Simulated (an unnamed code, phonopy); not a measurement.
### How KI (Fm-3m) expands on warming

It takes space group Fm-3m (No. 225, cubic). Conventional cell: a = 6.817 Å, b = 6.817 Å, c = 6.817 Å, α = 90.00°, β = 90.00°, γ = 90.00°. Nearest to K lie 6 I at 3.41 Å. Nearest to I lie 6 K at 3.41 Å. Farther neighbours and most contacts between anions are not listed.

```
K I
1.0
     0.00000    3.40872    3.40872
     3.40872    0.00000    3.40872
     3.40872    3.40872    0.00000
K I
1 1
Direct
  0.00000 0.00000 0.00000
  0.50000 0.50000 0.50000
```

```
method                                           : DFT LDA, scalar-relativistic, plane waves, PAW
program                                          : the unnamed code and phonopy 4.10.0
settings of one run                              : cutoff 487.2 eV, 4×4×4 k-mesh, fixed occupations, highest temperature 500 K, menu sort converge, 4×4×4 q-mesh
cost                                             : 9 runs, 15 min in all on 4 threads of Intel Xeon Platinum 8488C (Sapphire Rapids), shared host (the runs of this entry)
notes                                            : The program’s warnings: thermal expansion settings.
settings of these figures                        : LDA, 487.2 eV, k 4×4×4, q 4×4×4
volume expansion coefficient at 298 K            : 121.7 1e-6/K
C_P at 298 K                                     : 26.02 J/mol-atom/K
entropy at 298 K                                 : 52.42 J/mol-atom/K
isothermal bulk modulus at 298 K                 : 13.12 GPa
Grüneisen parameter at 298 K                     : 1.602
volume at 298 K                                  : 40.99 Å³/atom
principal linear expansion coefficients at 298 K : 40.55, 40.55, 40.55 1e-6/K
```

Near room temperature KI expands by 122 × 10⁻⁶/K in volume by LDA, with C_P = 26.0 J/(mol K) per mole of atoms and B_T = 13.1 GPa. C_P at room temperature is 104 % of the classical 3R an atom; C_V is 99 %, and the rest is expansion work.

[Logs are printed without paths, hosts, clocks, repeated set-up lines and the standing remarks that a program may print on its own settings, such as how far it seeks lower states.]

[Hosts, paths, dates, database ids (printed as entryN), source tags and the programs' standing remarks are cut or masked in the printed files.]

[A step with changed settings may run another functional than the one named; its input shows which.]
